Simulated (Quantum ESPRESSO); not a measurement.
# Simulated XPS, UPS and emission spectra of TlBr, part 13 of 17

Aim: the valence spectrum of TlBr from He I to hard X-rays, and which orbitals make each feature.

Quantum ESPRESSO 7.5; DFT, PBE, plane waves, ultrasoft GBRV pseudopotentials, scalar-relativistic (the session's first sound run).

So far. Step 10 (A coarser DOS mesh: self-consistent run): The run ends at a pressure of 0.52 GPa. Step 13 (Other settings: self-consistent run: diagonalization = …): Against step 2 (now other solver), the free energy stays within 0.05 meV an atom, the gap on the k-mesh stays at 1.86 eV and the pressure goes from 0.52 to 0.45 GPa. The two runs end at the same energy.

### Step 14. Other settings: levels for the DOS: diagonalization = "paro"

Level of this step: DFT, PBE, plane waves, ultrasoft GBRV pseudopotentials, scalar-relativistic; changed: diagonalization = "paro" (Quantum ESPRESSO).

The levels for the density of states are solved on the fixed potential, without another SCF cycle.

nscf.in

```
&control
  calculation = 'nscf'
  prefix = 'pes'
  outdir = './tmp'
  pseudo_dir = './pp'
  verbosity = 'high'
/
&system
  ibrav = 0
  nat = 2
  ntyp = 2
  ecutwfc = 40.0
  ecutrho = 200.0
  occupations = 'smearing'
  nbnd = 18
  smearing = 'fd'
  degauss = 0.00147
/
&electrons
  conv_thr = 1.2e-08
  mixing_beta = 0.5
  electron_maxstep = 120
  diagonalization = 'paro'
  diago_full_acc = .true.
/
ATOMIC_SPECIES
Tl 204.3800 tl_pbe_v1.2.uspp.F.UPF
Br 79.9040 br_pbe_v1.4.uspp.F.UPF
CELL_PARAMETERS angstrom
 3.980000000 0.000000000 0.000000000
 0.000000000 3.980000000 0.000000000
 0.000000000 0.000000000 3.980000000
ATOMIC_POSITIONS crystal
Tl 0.000000000 0.000000000 0.000000000
Br 0.500000000 0.500000000 0.500000000
K_POINTS automatic
10 10 10 0 0 0
```

The run is started by

```bash
$ OMP_NUM_THREADS=1 mpirun -n 4 pw.x -nk 4 -in nscf.in > nscf.out
```

What it wrote:

```text
[banner, memory and clock lines left out]
Program PWSCF v.7.5 starts

          URL

     Atomic positions and unit cell read from directory:
     ./tmp/pes.save/

     Message from routine setup:
     using ibrav=0 with symmetry is DISCOURAGED, use correct ibrav instead

     G-vector sticks info

     bravais-lattice index     =            0
     lattice parameter (alat)  =       7.5211  a.u.
     unit-cell volume          =     425.4473 (a.u.)^3
     number of atoms/cell      =            2
     number of atomic types    =            2
     number of electrons       =        20.00
     number of Kohn-Sham states=           18
     kinetic-energy cutoff     =      40.0000  Ry
     charge density cutoff     =     200.0000  Ry
     Exchange-correlation=  SLA  PW   PBX  PBC
                           (   1   4   3   4   0   0   0)

     celldm(1)=   7.521110  celldm(2)=   0.000000  celldm(3)=   0.000000
     celldm(4)=   0.000000  celldm(5)=   0.000000  celldm(6)=   0.000000

     crystal axes: (cart. coord. in units of alat)
               a(1) = (   1.000000   0.000000   0.000000 )
               a(2) = (   0.000000   1.000000   0.000000 )
               a(3) = (   0.000000   0.000000   1.000000 )

     reciprocal axes: (cart. coord. in units 2 pi/alat)
               b(1) = (  1.000000  0.000000  0.000000 )
               b(2) = (  0.000000  1.000000  0.000000 )
               b(3) = (  0.000000  0.000000  1.000000 )

     PseudoPot. # 1 for Tl read from file:
     ./pp/tl_pbe_v1.2.uspp.F.UPF
     Pseudo is Ultrasoft + core correction, Zval = 13.0
     Generated by new atomic code, or converted to UPF format
     Using radial grid of  899 points,  6 beta functions with:
                l(1) =   0
                l(2) =   0
                l(3) =   1
                l(4) =   1
                l(5) =   2
                l(6) =   2
     Q(r) pseudized with  6 coefficients,  rinner =    1.100   1.100   1.100
                                                       1.100   1.100

     PseudoPot. # 2 for Br read from file:
     ./pp/br_pbe_v1.4.uspp.F.UPF
     Pseudo is Ultrasoft + core correction, Zval =  7.0
     Generated by new atomic code, or converted to UPF format
     Using radial grid of  879 points,  6 beta functions with:
                l(1) =   0
                l(2) =   0
                l(3) =   1
                l(4) =   1
                l(5) =   2
                l(6) =   2
     Q(r) pseudized with  8 coefficients,  rinner =    1.100   1.100   1.100
                                                       1.100   1.100

     atomic species   valence    mass     pseudopotential
     Tl               13.00   204.38000     Tl( 1.00)
     Br                7.00    79.90400     Br( 1.00)

     48 Sym. Ops., with inversion, found

                                    s                        frac. trans.

      isym =  1     identity

 cryst.   s( 1) = (     1          0          0      )
                  (     0          1          0      )
                  (     0          0          1      )

 cart.    s( 1) = (  1.0000000  0.0000000  0.0000000 )
                  (  0.0000000  1.0000000  0.0000000 )
                  (  0.0000000  0.0000000  1.0000000 )

      isym =  2     180 deg rotation - cart. axis [0,0,1]

 cryst.   s( 2) = (    -1          0          0      )
                  (     0         -1          0      )
                  (     0          0          1      )

 cart.    s( 2) = ( -1.0000000  0.0000000  0.0000000 )
                  (  0.0000000 -1.0000000  0.0000000 )
                  (  0.0000000  0.0000000  1.0000000 )

      isym =  3     180 deg rotation - cart. axis [0,1,0]

 cryst.   s( 3) = (    -1          0          0      )
                  (     0          1          0      )
                  (     0          0         -1      )

 cart.    s( 3) = ( -1.0000000  0.0000000  0.0000000 )
                  (  0.0000000  1.0000000  0.0000000 )
                  (  0.0000000  0.0000000 -1.0000000 )

      isym =  4     180 deg rotation - cart. axis [1,0,0]

 cryst.   s( 4) = (     1          0          0      )
                  (     0         -1          0      )
                  (     0          0         -1      )

 cart.    s( 4) = (  1.0000000  0.0000000  0.0000000 )
                  (  0.0000000 -1.0000000  0.0000000 )
                  (  0.0000000  0.0000000 -1.0000000 )

      isym =  5     180 deg rotation - cart. axis [1,1,0]

 cryst.   s( 5) = (     0          1          0      )
[...]
cart.    s( 5) = (  0.0000000  1.0000000  0.0000000 )
[...]
isym =  6     180 deg rotation - cart. axis [1,-1,0]

 cryst.   s( 6) = (     0         -1          0      )
[...]
cart.    s( 6) = (  0.0000000 -1.0000000  0.0000000 )
[...]
isym =  7      90 deg rotation - cart. axis [0,0,-1]

 cryst.   s( 7) = (     0         -1          0      )
[...]
cart.    s( 7) = (  0.0000000  1.0000000  0.0000000 )
[...]
isym =  8      90 deg rotation - cart. axis [0,0,1]

 cryst.   s( 8) = (     0          1          0      )
[...]
cart.    s( 8) = (  0.0000000 -1.0000000  0.0000000 )
[...]
isym =  9     180 deg rotation - cart. axis [1,0,1]

 cryst.   s( 9) = (     0          0          1      )
[...]
cart.    s( 9) = (  0.0000000  0.0000000  1.0000000 )
[...]
isym = 10     180 deg rotation - cart. axis [-1,0,1]

 cryst.   s(10) = (     0          0         -1      )
[...]
cart.    s(10) = (  0.0000000  0.0000000 -1.0000000 )
[...]
isym = 11      90 deg rotation - cart. axis [0,1,0]

 cryst.   s(11) = (     0          0         -1      )
[...]
cart.    s(11) = (  0.0000000  0.0000000  1.0000000 )
[...]
isym = 12      90 deg rotation - cart. axis [0,-1,0]

 cryst.   s(12) = (     0          0          1      )
[...]
cart.    s(12) = (  0.0000000  0.0000000 -1.0000000 )
[...]
isym = 13     180 deg rotation - cart. axis [0,1,1]

 cryst.   s(13) = (    -1          0          0      )
[...]
cart.    s(13) = ( -1.0000000  0.0000000  0.0000000 )
[...]
isym = 14     180 deg rotation - cart. axis [0,1,-1]

 cryst.   s(14) = (    -1          0          0      )
[...]
cart.    s(14) = ( -1.0000000  0.0000000  0.0000000 )
[...]
isym = 15      90 deg rotation - cart. axis [-1,0,0]

[...]
Computing kpt #:     3  of    14 on this pool

     Computing kpt #:     4  of    14 on this pool

     Computing kpt #:     5  of    14 on this pool

     Computing kpt #:     6  of    14 on this pool

     Computing kpt #:     7  of    14 on this pool

     Computing kpt #:     8  of    14 on this pool

     Computing kpt #:     9  of    14 on this pool

     Computing kpt #:    10  of    14 on this pool

     Computing kpt #:    11  of    14 on this pool

     Computing kpt #:    12  of    14 on this pool

     Computing kpt #:    13  of    14 on this pool

     Computing kpt #:    14  of    14 on this pool

     ethr =  6.00E-11,  avg # of iterations = 30.1

     End of band structure calculation

          k = 0.0000 0.0000 0.0000 (  1839 PWs)   bands (ev):

    -8.4459  -4.8159  -4.8159  -4.6392  -4.6392  -4.6392   0.6364   3.9872
     3.9872   3.9872  12.3180  12.3180  12.5170  12.5170  12.5170  16.4456
    18.7659  18.7659

     occupation numbers
     1.0000   1.0000   1.0000   1.0000   1.0000   1.0000   1.0000   1.0000
     1.0000   1.0000   0.0000   0.0000   0.0000   0.0000   0.0000   0.0000
     0.0000   0.0000

          k = 0.0000 0.0000 0.1000 (  1819 PWs)   bands (ev):

    -8.4246  -4.8146  -4.8031  -4.6446  -4.6446  -4.6382   0.5486   4.0304
     4.0304   4.0407  11.3748  12.3744  12.3744  12.3801  13.1821  17.0539
    18.5643  18.5643

     occupation numbers
     1.0000   1.0000   1.0000   1.0000   1.0000   1.0000   1.0000   1.0000
     1.0000   1.0000   0.0000   0.0000   0.0000   0.0000   0.0000   0.0000
     0.0000   0.0000

          k = 0.0000 0.0000 0.2000 (  1823 PWs)   bands (ev):

    -8.3677  -4.8120  -4.7706  -4.6598  -4.6598  -4.6369   0.3216   4.1476
     4.1476   4.2214  10.0438  12.0031  12.0031  12.5616  14.2057  17.9884
    18.2031  18.4617

     occupation numbers
     1.0000   1.0000   1.0000   1.0000   1.0000   1.0000   1.0000   1.0000
     1.0000   1.0000   0.0000   0.0000   0.0000   0.0000   0.0000   0.0000
     0.0000   0.0000

          k = 0.0000 0.0000 0.3000 (  1823 PWs)   bands (ev):

    -8.2948  -4.8091  -4.7308  -4.6783  -4.6783  -4.6354   0.0479   4.3016
     4.3016   4.5543   8.7325  11.5517  11.5517  12.8410  15.6219  16.8749
    18.7240  18.7240

     occupation numbers
     1.0000   1.0000   1.0000   1.0000   1.0000   1.0000   1.0000   1.0000
     1.0000   1.0000   0.0000   0.0000   0.0000   0.0000   0.0000   0.0000
     0.0000   0.0000

          k = 0.0000 0.0000 0.4000 (  1819 PWs)   bands (ev):

[...]
18.8582  19.3222

     occupation numbers
[...]
0.0000   0.0000

          k = 0.0000 0.0000-0.5000 (  1840 PWs)   bands (ev):

[...]
18.8688  19.8714

     occupation numbers
[...]
0.0000   0.0000

          k = 0.0000 0.1000 0.1000 (  1829 PWs)   bands (ev):

[...]
18.0255  18.5448

     occupation numbers
[...]
0.0000   0.0000

          k = 0.0000 0.1000 0.2000 (  1826 PWs)   bands (ev):

[...]
occupation numbers
[...]
k = 0.0000 0.1000 0.3000 (  1823 PWs)   bands (ev):

[...]
occupation numbers
[...]
k = 0.0000 0.1000 0.4000 (  1828 PWs)   bands (ev):

[...]
occupation numbers
[...]
k = 0.0000 0.1000-0.5000 (  1824 PWs)   bands (ev):

[...]
occupation numbers
[...]
k = 0.0000 0.2000 0.2000 (  1829 PWs)   bands (ev):

[...]
occupation numbers
[...]
k = 0.0000 0.2000 0.3000 (  1817 PWs)   bands (ev):

[...]
occupation numbers
[...]
k = 0.0000 0.2000 0.4000 (  1825 PWs)   bands (ev):

[...]
occupation numbers
[...]
k = 0.0000 0.2000-0.5000 (  1828 PWs)   bands (ev):

[...]
occupation numbers
[...]
k = 0.0000 0.3000 0.3000 (  1819 PWs)   bands (ev):

[...]
occupation numbers
[...]
k = 0.0000 0.3000 0.4000 (  1817 PWs)   bands (ev):

[...]
k = 0.0000 0.3000-0.5000 (  1820 PWs)   bands (ev):

[...]
k = 0.0000 0.4000 0.4000 (  1800 PWs)   bands (ev):

[...]
k = 0.0000 0.4000-0.5000 (  1808 PWs)   bands (ev):

[...]
k = 0.0000-0.5000-0.5000 (  1772 PWs)   bands (ev):

[...]
k = 0.1000 0.1000 0.1000 (  1830 PWs)   bands (ev):

[...]
k = 0.1000 0.1000-0.5000 (  1810 PWs)   bands (ev):

[...]
k = 0.1000 0.2000-0.5000 (  1816 PWs)   bands (ev):

[...]
k = 0.1000 0.3000-0.5000 (  1824 PWs)   bands (ev):

[...]
k = 0.1000 0.4000-0.5000 (  1804 PWs)   bands (ev):

[...]
k = 0.1000-0.5000-0.5000 (  1812 PWs)   bands (ev):

[...]
k = 0.2000 0.2000 0.4000 (  1821 PWs)   bands (ev):

[...]
k = 0.2000 0.2000-0.5000 (  1802 PWs)   bands (ev):

[...]
k = 0.2000 0.3000 0.3000 (  1819 PWs)   bands (ev):

[...]
k = 0.2000 0.3000 0.4000 (  1816 PWs)   bands (ev):

[...]
k = 0.2000 0.3000-0.5000 (  1804 PWs)   bands (ev):

[...]
k = 0.2000 0.4000 0.4000 (  1802 PWs)   bands (ev):

[...]
k = 0.2000 0.4000-0.5000 (  1806 PWs)   bands (ev):

[...]
k = 0.2000-0.5000-0.5000 (  1808 PWs)   bands (ev):

[...]
k = 0.3000 0.3000 0.3000 (  1803 PWs)   bands (ev):

[...]
k = 0.3000 0.3000 0.4000 (  1811 PWs)   bands (ev):

[...]
k = 0.3000 0.3000-0.5000 (  1818 PWs)   bands (ev):

[...]
occupation numbers
[...]
k = 0.3000 0.4000 0.4000 (  1808 PWs)   bands (ev):

[...]
occupation numbers
[...]
k = 0.3000 0.4000-0.5000 (  1810 PWs)   bands (ev):

[...]
occupation numbers
[...]
k = 0.3000-0.5000-0.5000 (  1800 PWs)   bands (ev):

[...]
occupation numbers
[...]
k = 0.4000 0.4000 0.4000 (  1820 PWs)   bands (ev):

[...]
21.3736  21.8664

     occupation numbers
[...]
0.0000   0.0000

          k = 0.4000 0.4000-0.5000 (  1820 PWs)   bands (ev):

[...]
21.7660  21.9489

     occupation numbers
[...]
0.0000   0.0000

          k = 0.4000-0.5000-0.5000 (  1828 PWs)   bands (ev):

    -7.9278  -4.7651  -4.7651  -4.7603  -4.5994  -4.5843   2.3939   3.2444
     3.2444   3.4680   7.6814   7.6814   7.7993  17.2574  17.9286  17.9286
    21.7786  22.0664

     occupation numbers
     1.0000   1.0000   1.0000   1.0000   1.0000   1.0000   1.0000   1.0000
     1.0000   1.0000   0.0000   0.0000   0.0000   0.0000   0.0000   0.0000
     0.0000   0.0000

          k =-0.5000-0.5000-0.5000 (  1856 PWs)   bands (ev):

    -7.9088  -4.7743  -4.7743  -4.7743  -4.5844  -4.5844   2.5294   3.3728
     3.3728   3.3728   7.4341   7.4341   7.4341  18.1187  18.1187  18.1187
    21.5670  22.1348

     occupation numbers
     1.0000   1.0000   1.0000   1.0000   1.0000   1.0000   1.0000   1.0000
     1.0000   1.0000   0.0000   0.0000   0.0000   0.0000   0.0000   0.0000
     0.0000   0.0000

     the Fermi energy is     5.8763 ev
     (compare with:     5.8761 eV, computed in scf)

     XML data file, pseudopotentials, collected wavefunctions

                                        0.00s GPU  (    1081 calls)
```

It took 7 s on 4 MPI ranks of Arm Neoverse V1, shared host.

[end of part 13 of 17]

[Logs are printed without paths, hosts, clocks, repeated set-up lines and the standing remarks that a program may print on its own settings, such as how far it seeks lower states.]

[Hosts, paths, dates, database ids (printed as entryN), source tags and the programs' standing remarks are cut or masked in the printed files.]

[Maps of the electrostatic potential energy from the unnamed code leave out the sawtooth potential of an applied field or a dipole correction, so their vacuum need not be flat; work functions include it.]

[Peak lists hold at most the 14 tallest peaks of each spectrum; further lines can be left out.]
